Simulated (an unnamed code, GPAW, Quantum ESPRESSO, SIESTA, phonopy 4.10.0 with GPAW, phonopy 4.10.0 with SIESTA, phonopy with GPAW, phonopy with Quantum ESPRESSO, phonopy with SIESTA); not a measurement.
# InSb (F-43m): modes at Γ in several programs, part 2 of 2

Is this structure of InSb (F-43m) stable at the zone centre, and do the programs agree?

Quantum ESPRESSO 7.5; DFT LDA, scalar-relativistic, plane waves, JTH PAW pseudopotentials (first level; the others are named where they enter).

So far, highest optical zone-centre mode (no LO-TO term) (cm⁻¹): step 5 (force constants by phonopy, Quantum ESPRESSO LDA (own cell)) 180.

### 8. From forces to phonons, GPAW LDA (own cell)

Level of this step: DFT LDA, scalar-relativistic, plane waves, GPAW PAW setups (phonopy 4.10.0 with GPAW).

phonons.py reads:

```python
import numpy as np
import phonopy

ph = phonopy.load('phonopy_disp.yaml', produce_fc=False, is_nac=False)
f = np.load('forces.npy')
ph.forces = f - f.mean(axis=1, keepdims=True)
ph.produce_force_constants()
ph.symmetrize_force_constants()
ph.run_qpoints([[0, 0, 0]])
print('THz', np.round(ph.qpoints.frequencies[0], 3))
ph.set_irreps([0, 0, 0], degeneracy_tolerance=0.05)
ph.show_irreps()
```

Started as:

```sh
$ python phonons.py
```

The log of the run:

```text
THz [-0.   -0.    0.    5.36  5.36  5.36]

-------------------------------
  Irreducible representations
-------------------------------
q-point: [0. 0. 0.]
Point group: -43m
Point group at q-point: -43m

Original rotation matrices:

     1         2         3         4         5         6
 --------  --------  --------  --------  --------  --------
  1  0  0   0  1  0   0  0  1  -1 -1 -1  -1 -1 -1   1  0  0
  0  1  0   0  0  1  -1 -1 -1   1  0  0   0  0  1  -1 -1 -1
  0  0  1  -1 -1 -1   1  0  0   0  1  0   0  1  0   0  0  1

     7         8         9        10        11        12
 --------  --------  --------  --------  --------  --------
  0  1  0   0  0  1  -1 -1 -1   1  0  0   0  1  0   0  0  1
  1  0  0   0  1  0   1  0  0   0  1  0   0  0  1  -1 -1 -1
 -1 -1 -1   1  0  0   0  0  1  -1 -1 -1   1  0  0   0  1  0

    13        14        15        16        17        18
 --------  --------  --------  --------  --------  --------
  1  0  0   0  1  0   0  0  1  -1 -1 -1   0  1  0   0  0  1
 -1 -1 -1   1  0  0   0  1  0   0  0  1  -1 -1 -1   1  0  0
  0  1  0   0  0  1  -1 -1 -1   1  0  0   0  0  1  -1 -1 -1

    19        20        21        22        23        24
 --------  --------  --------  --------  --------  --------
 -1 -1 -1   1  0  0   0  0  1  -1 -1 -1   1  0  0   0  1  0
  0  1  0   0  0  1   1  0  0   0  1  0   0  0  1  -1 -1 -1
  1  0  0   0  1  0   0  1  0   0  0  1  -1 -1 -1   1  0  0

Transformation matrix:

 0.000  0.500  0.500
-0.500 -0.500  0.000
 0.500  0.000  0.500

Rotation matrices after transformation matrix:

     E        S4        C2        S4        C2        sgd
 --------  --------  --------  --------  --------  --------
  1  0  0   0  1  0  -1  0  0   0 -1  0   1  0  0   0  1  0
  0  1  0  -1  0  0   0 -1  0   1  0  0   0 -1  0   1  0  0
  0  0  1   0  0 -1   0  0  1   0  0 -1   0  0 -1   0  0  1

    C2        sgd       C3        sgd       C3        S4
 --------  --------  --------  --------  --------  --------
 -1  0  0   0 -1  0   0  0  1   0  0 -1   0  0  1   0  0 -1
  0  1  0  -1  0  0   1  0  0   0  1  0  -1  0  0   0 -1  0
  0  0 -1   0  0  1   0  1  0  -1  0  0   0 -1  0   1  0  0

    C3        sgd       C3        S4        C3        S4
 --------  --------  --------  --------  --------  --------
  0  0 -1   0  0  1   0  0 -1   0  0  1   0  1  0  -1  0  0
  1  0  0   0  1  0  -1  0  0   0 -1  0   0  0  1   0  0 -1
  0 -1  0   1  0  0   0  1  0  -1  0  0   1  0  0   0  1  0

    C3        sgd       C3        sgd       C3        S4
 --------  --------  --------  --------  --------  --------
  0 -1  0   1  0  0   0 -1  0   1  0  0   0  1  0  -1  0  0
  0  0  1   0  0 -1   0  0 -1   0  0  1   0  0 -1   0  0  1
 -1  0  0   0 -1  0   1  0  0   0  1  0  -1  0  0   0 -1  0

Character table:

  1 (  -0.000): T2
    ( 3,   0.0) ( 1, 180.0) ( 1, 180.0) ( 1, 180.0) ( 1, 180.0) ( 1,   0.0)
    ( 1, 180.0) ( 1,   0.0) ( 0,   0.0) ( 1,   0.0) ( 0,   0.0) ( 1, 180.0)
    ( 0,   0.0) ( 1,   0.0) ( 0,   0.0) ( 1, 180.0) ( 0,   0.0) ( 1, 180.0)
    ( 0,   0.0) ( 1,   0.0) ( 0,   0.0) ( 1,   0.0) ( 0,   0.0) ( 1, 180.0)

  4 (   5.360): T2
    ( 3,   0.0) ( 1, 180.0) ( 1, 180.0) ( 1, 180.0) ( 1, 180.0) ( 1,   0.0)
    ( 1, 180.0) ( 1,   0.0) ( 0,   0.0) ( 1,   0.0) ( 0,   0.0) ( 1, 180.0)
    ( 0,   0.0) ( 1,   0.0) ( 0,   0.0) ( 1, 180.0) ( 0,   0.0) ( 1, 180.0)
    ( 0,   0.0) ( 1,   0.0) ( 0,   0.0) ( 1,   0.0) ( 0,   0.0) ( 1, 180.0)
```

Worked out from the results:

```
highest optical zone-centre mode (no LO-TO term) : 178.8 cm⁻¹
lowest optical zone-centre mode                  : 178.8 cm⁻¹
```

No LO-TO term; unit eigenvectors of the mass-weighted matrix. The modes at Γ (shares of kinetic energy by element, %):

```tsv
mode	frequency (cm⁻¹)	symmetry	In %	Sb %
1	0.0	T2	49	51
2	0.0	T2	49	51
3	0.0	T2	49	51
4	178.8	T2	51	49
5	178.8	T2	51	49
6	178.8	T2	51	49
```

The highest optical mode goes from 180.0 cm⁻¹ in the first level to 178.8 cm⁻¹, in a cell 0.1 % larger.

### 9. The two compared: Quantum ESPRESSO LDA JTH PAW 40 (own cell) and GPAW LDA 600 (own cell)

Modes are matched by rank at each shared wavevector, so modes of unlike symmetry can be paired where their order differs.

Numbers from this step:

```
root-mean-square difference : 1.18 cm⁻¹
largest difference          : 1.18 cm⁻¹
```

Mode numbers are those of the first run; the acoustic modes at Γ are left out. Frequencies side by side, by row:

```tsv
q (reciprocal lattice)	mode	Quantum ESPRESSO LDA JTH PAW 40 (own cell) (cm⁻¹)	GPAW LDA 600 (own cell) (cm⁻¹)
0 0 0	4	180	178.8
0 0 0	5	180	178.8
0 0 0	6	180	178.8
```

The largest difference on the solved modes is 1.18 cm⁻¹, 0.66 % of the first level's highest frequency.

### 10. The level's own cell, SIESTA LDA DZP

A level has its own equilibrium cell, which is sought here; levels that aren't relaxed below take the first one's cell. Strictly confined atomic orbitals (DZP) keep the basis small; forces then carry an error of the basis and a ripple from the real-space grid.

This step: DFT LDA, numerical atomic orbitals (DZP), PseudoDojo norm-conserving pseudopotentials converted to PSML (SIESTA 5.4.2).

relax.py reads:

```python
import os
import numpy as np
from ase.io import read, write
from ase.units import Rydberg
from ase.calculators.siesta import Siesta
from ase.calculators.siesta.parameters import Species
from ase.constraints import FixSymmetry
from ase.optimize import BFGS
from ase.filters import FrechetCellFilter

def calculator(label):
    return Siesta(label='siesta', directory=label, command='mpirun -n 4 siesta < PREFIX.fdf > PREFIX.out', xc='PW92', basis_set='DZP',
                  energy_shift=0.005 * Rydberg, mesh_cutoff=800 * Rydberg, spin='non-polarized', pseudo_path=os.path.abspath('pseudo'), symlink_pseudos=True,
                  species=[Species(symbol=e, basis_set='DZP', pseudopotential=e + '.psml') for e in ['In', 'Sb']],
                  fdf_arguments={'kgrid.MonkhorstPack': ['12 0 0 0.0', '0 12 0 0.0', '0 0 12 0.0'], 'SCF.DM.Tolerance': 1e-6, 'MaxSCFIterations': 200, 'SCF.MustConverge': True,
                                 'ElectronicTemperature': '0.1 eV', 'SCF.Mixer.Weight': 0.2, 'SCF.Mixer.History': 8, 'Diag.ParallelOverK': True,
                                 'Grid.CellSampling': ['0.5 0.5 0.0', '0.5 0.0 0.5', '0.0 0.5 0.5']})

atoms = read('POSCAR')
atoms.set_constraint(FixSymmetry(atoms, symprec=1e-3))
atoms.calc = calculator('relax')
opt = BFGS(FrechetCellFilter(atoms), trajectory='relax.traj')
if not opt.run(fmax=0.002, steps=80):
    raise RuntimeError('relaxation not converged')
print('cell', atoms.cell.cellpar().round(4), 'volume per atom', round(atoms.get_volume() / len(atoms), 4))
```

POSCAR reads:

```
In Sb
 1.0000000000000000
     0.0000000000000000    3.2150523000000044    3.2150523000000031
     3.2150522999999991    0.0000000000000000    3.2150523000000009
     3.2150522999999991    3.2150523000000018    0.0000000000000000
 In  Sb 
   1   1
Direct
  0.0000000000000000  0.0000000000000000  0.0000000000000000
  0.2500000000000000  0.2500000000000000  0.2500000000000000
```

Started as:

```sh
$ python relax.py
```

The log of the run:

```text
[clock times left out]
Step          Energy          fmax
BFGS:    0    -4270.968832        0.126610
BFGS:    1    -4270.969440        0.099604
BFGS:    2    -4270.970401        0.000763
cell [ 4.5661  4.5661  4.5661 60.     60.     60.    ] volume per atom 33.658
```

Step by step:

```tsv
step	energy less that of the first step (eV)	largest force (eV/Å)	volume (Å³)
1	0.0000	0.0002	66.47
2	-0.0006	0.0002	66.65
3	-0.0016	0.0001	67.32
```

```tsv
conventional cell, symmetrised	before	after	change
a (Å)	6.430	6.457	+0.4 %
b (Å)	6.430	6.457	+0.4 %
c (Å)	6.430	6.457	+0.4 %
volume (Å³/atom)	33.23	33.66	+1.3 %
```

The relaxed structure:

```xyz
2
Lattice="0.0000 3.2287 3.2287 3.2287 0.0000 3.2287 3.2287 3.2287 0.0000" Properties=species:S:1:pos:R:3 pbc="T T T"
In    0.0000    0.0000    0.0000
Sb    1.6144    1.6144    1.6144
```

Worked out from the results:

| Property | Result |
| --- | --- |
| volume per atom | 33.66 Å³ |

Its volume is 1.3 % above that of the first level.

### 11. Forces on displaced atoms, SIESTA LDA DZP (own cell)

forces.py reads:

```python
import os
import numpy as np
from ase.io import read, write
from ase.units import Rydberg
from ase.calculators.siesta import Siesta
from ase.calculators.siesta.parameters import Species
from glob import glob

def calculator(label):
    return Siesta(label='siesta', directory=label, command='mpirun -n 4 siesta < PREFIX.fdf > PREFIX.out', xc='PW92', basis_set='DZP',
                  energy_shift=0.005 * Rydberg, mesh_cutoff=800 * Rydberg, spin='non-polarized', pseudo_path=os.path.abspath('pseudo'), symlink_pseudos=True,
                  species=[Species(symbol=e, basis_set='DZP', pseudopotential=e + '.psml') for e in ['In', 'Sb']],
                  fdf_arguments={'kgrid.MonkhorstPack': ['12 0 0 0.0', '0 12 0 0.0', '0 0 12 0.0'], 'SCF.DM.Tolerance': 1e-6, 'MaxSCFIterations': 200, 'SCF.MustConverge': True,
                                 'ElectronicTemperature': '0.1 eV', 'SCF.Mixer.Weight': 0.2, 'SCF.Mixer.History': 8, 'Diag.ParallelOverK': True,
                                 'Grid.CellSampling': ['0.5 0.5 0.0', '0.5 0.0 0.5', '0.0 0.5 0.5']})

forces = []
for name in sorted(glob('POSCAR-*')):
    atoms = read(name, format='vasp')
    atoms.calc = calculator(name.replace('POSCAR', 'disp'))
    forces.append(atoms.get_forces())
    print(name, 'energy', round(atoms.get_potential_energy(), 6), 'eV  largest force', round(float(abs(forces[-1]).max()), 5), 'eV/A', flush=True)
np.save('forces.npy', np.array(forces))
```

POSCAR reads:

```
In Sb
 1.0000000000000000
     0.0000000000000000    3.2287126999999991    3.2287126999999995
     3.2287127000000000    0.0000000000000000    3.2287126999999995
     3.2287127000000000    3.2287126999999987    0.0000000000000000
 In  Sb 
   1   1
Direct
  0.0000000000000000  0.0000000000000000  0.0000000000000000
  0.2499999999999999  0.2500000000000001  0.2500000000000000
```

displace.py reads:

```python
import phonopy
from phonopy.interface.calculator import read_crystal_structure, write_supercells_with_displacements

cell, info = read_crystal_structure('POSCAR', interface_mode='vasp')
ph = phonopy.Phonopy(cell, supercell_matrix=[1, 1, 1], primitive_matrix='P')
ph.generate_displacements(distance=0.02)
write_supercells_with_displacements('vasp', ph.supercell, ph.supercells_with_displacements)
ph.save('phonopy_disp.yaml')
print(len(ph.supercells_with_displacements), 'displaced supercells of', len(ph.supercell), 'atoms')
```

Started as:

```sh
$ python displace.py
$ python forces.py
```

The log of the run:

```text
POSCAR-001 energy -4270.967567 eV  largest force 0.10148 eV/A
POSCAR-002 energy -4270.967567 eV  largest force 0.10136 eV/A
```

Worked out from the results:

```
net force left over, by displaced cell : 1.40e-4, 9.00e-5 eV/Å
```

The largest force component is 0.10 eV/Å.

### 12. From forces to phonons, SIESTA LDA DZP (own cell)

phonons.py is that of step 8.

Started as:

```sh
$ python phonons.py
```

The log of the run:

```text
THz [-0.     0.     0.     5.445  5.445  5.445]

-------------------------------
  Irreducible representations
-------------------------------
q-point: [0. 0. 0.]
Point group: -43m
Point group at q-point: -43m

Original rotation matrices:

     1         2         3         4         5         6
 --------  --------  --------  --------  --------  --------
  1  0  0   0  1  0   0  0  1  -1 -1 -1  -1 -1 -1   1  0  0
  0  1  0   0  0  1  -1 -1 -1   1  0  0   0  0  1  -1 -1 -1
  0  0  1  -1 -1 -1   1  0  0   0  1  0   0  1  0   0  0  1

     7         8         9        10        11        12
 --------  --------  --------  --------  --------  --------
[...]
13        14        15        16        17        18
 --------  --------  --------  --------  --------  --------
[...]
19        20        21        22        23        24
[...]
Transformation matrix:

 0.000  0.500  0.500
-0.500 -0.500  0.000
 0.500  0.000  0.500

Rotation matrices after transformation matrix:

     E        S4        C2        S4        C2        sgd
[...]
C2        sgd       C3        sgd       C3        S4
[...]
C3        sgd       C3        S4        C3        S4
 --------  --------  --------  --------  --------  --------
[...]
C3        sgd       C3        sgd       C3        S4
 --------  --------  --------  --------  --------  --------
[...]
0  0  1   0  0 -1   0  0 -1   0  0  1   0  0 -1   0  0  1
 -1  0  0   0 -1  0   1  0  0   0  1  0  -1  0  0   0 -1  0

Character table:

  1 (  -0.000): T2
    ( 3,   0.0) ( 1, 180.0) ( 1, 180.0) ( 1, 180.0) ( 1, 180.0) ( 1,   0.0)
    ( 1, 180.0) ( 1,   0.0) ( 0,   0.0) ( 1,   0.0) ( 0,   0.0) ( 1, 180.0)
    ( 0,   0.0) ( 1,   0.0) ( 0,   0.0) ( 1, 180.0) ( 0,   0.0) ( 1, 180.0)
[...]
4 (   5.445): T2
[...]
( 0,   0.0) ( 1,   0.0) ( 0,   0.0) ( 1, 180.0) ( 0,   0.0) ( 1, 180.0)
    ( 0,   0.0) ( 1,   0.0) ( 0,   0.0) ( 1,   0.0) ( 0,   0.0) ( 1, 180.0)
```

Worked out from the results:

| Property | Result |
| --- | --- |
| highest optical zone-centre mode (no LO-TO term) | 181.6 cm⁻¹ |
| lowest optical zone-centre mode | 181.6 cm⁻¹ |

No LO-TO term; unit eigenvectors of the mass-weighted matrix. Modes at Γ, with each element's share of the kinetic energy:

```tsv
mode	frequency (cm⁻¹)	symmetry	In %	Sb %
1	0.0	T2	49	51
2	0.0	T2	49	51
3	0.0	T2	49	51
4	181.6	T2	51	49
5	181.6	T2	51	49
6	181.6	T2	51	49
```

The highest optical mode goes from 180.0 cm⁻¹ in the first level to 181.6 cm⁻¹, in a cell 1.3 % larger.

### 13. Side by side: Quantum ESPRESSO LDA JTH PAW 40 (own cell) and SIESTA LDA DZP (own cell)

Modes are paired by rank here, not by symmetry.

Worked out from the results:

| Item | Value |
| --- | --- |
| root-mean-square difference | 1.64 cm⁻¹ |
| largest difference | 1.64 cm⁻¹ |

Mode numbers are those of the first run; the acoustic modes at Γ are left out. Frequencies side by side, by row:

```tsv
q (reciprocal lattice)	mode	Quantum ESPRESSO LDA JTH PAW 40 (own cell) (cm⁻¹)	SIESTA LDA DZP (own cell) (cm⁻¹)
0 0 0	4	180	181.6
0 0 0	5	180	181.6
0 0 0	6	180	181.6
```

The largest difference on the solved modes is 1.64 cm⁻¹, 0.91 % of the first level's highest frequency.

### 14. All levels side by side

Results are set side by side.

Optical modes at the zone centre, no LO-TO term. Levels:

```tsv
level	volume (Å³/atom)	highest (cm⁻¹)	median (cm⁻¹)	lowest optical (cm⁻¹)	imaginary modes
Quantum ESPRESSO LDA JTH PAW 40 (own cell)	33.23	180	180	180	0
GPAW LDA 600 (own cell)	33.28	178.8	178.8	178.8	0
SIESTA LDA DZP (own cell)	33.66	181.6	181.6	181.6	0
```

The highest mode spans 178.8 to 181.6 cm⁻¹ over the rows.

### 15. What came out

```json
{"space group after relaxation": "F-43m", "highest and lowest optical mode, Quantum ESPRESSO LDA JTH PAW 40 (own cell)": "180 and 180 cm⁻¹", "highest and lowest optical mode, GPAW LDA 600 (own cell)": "179 and 179 cm⁻¹", "highest and lowest optical mode, SIESTA LDA DZP (own cell)": "182 and 182 cm⁻¹", "highest optical zone-centre mode (no LO-TO term) (first level)": "180.0 cm⁻¹"}
```

What this shows: With Quantum ESPRESSO LDA the optical modes of InSb at the zone centre lie at 180 cm⁻¹, so it is stable at Γ. Each in its own relaxed cell, GPAW LDA 600 misses Quantum ESPRESSO LDA JTH PAW 40 by 0.66 %, and SIESTA LDA DZP, the farthest, misses it by 0.91 % of its highest frequency (root mean square). GPAW LDA 600 (own cell) and SIESTA LDA DZP (own cell) stand 1.6 % apart by the same measure. Where modes are paired by rank, a crossing of modes can hide larger changes than these shares show. No row of the table has an imaginary mode at the zone centre; other wavevectors were not solved. These are harmonic frequencies at zero temperature: anharmonic shifts and linewidths and thermal expansion are left out. Spin-orbit coupling is left out, which can matter for the heavy elements here. The functional closes or nearly closes the gap here, so the crystal was run with smearing as for a metal, whatever it is in nature. The unnamed code's run uses PAW files made for PBE under another functional. The electrons are smeared by 0.1 eV in the forces, which acts like an electron temperature; in a metal or semimetal, modes can move by several per cent with it and with the k mesh.

[Host names and launcher messages were left out of these logs when they were recorded.]

[Logs are printed without paths, hosts, clocks, repeated set-up lines and the standing remarks that a program may print on its own settings, such as how far it seeks lower states.]

[Hosts, paths, dates, database ids (printed as entryN), source tags and the programs' standing remarks are cut or masked in the printed files.]
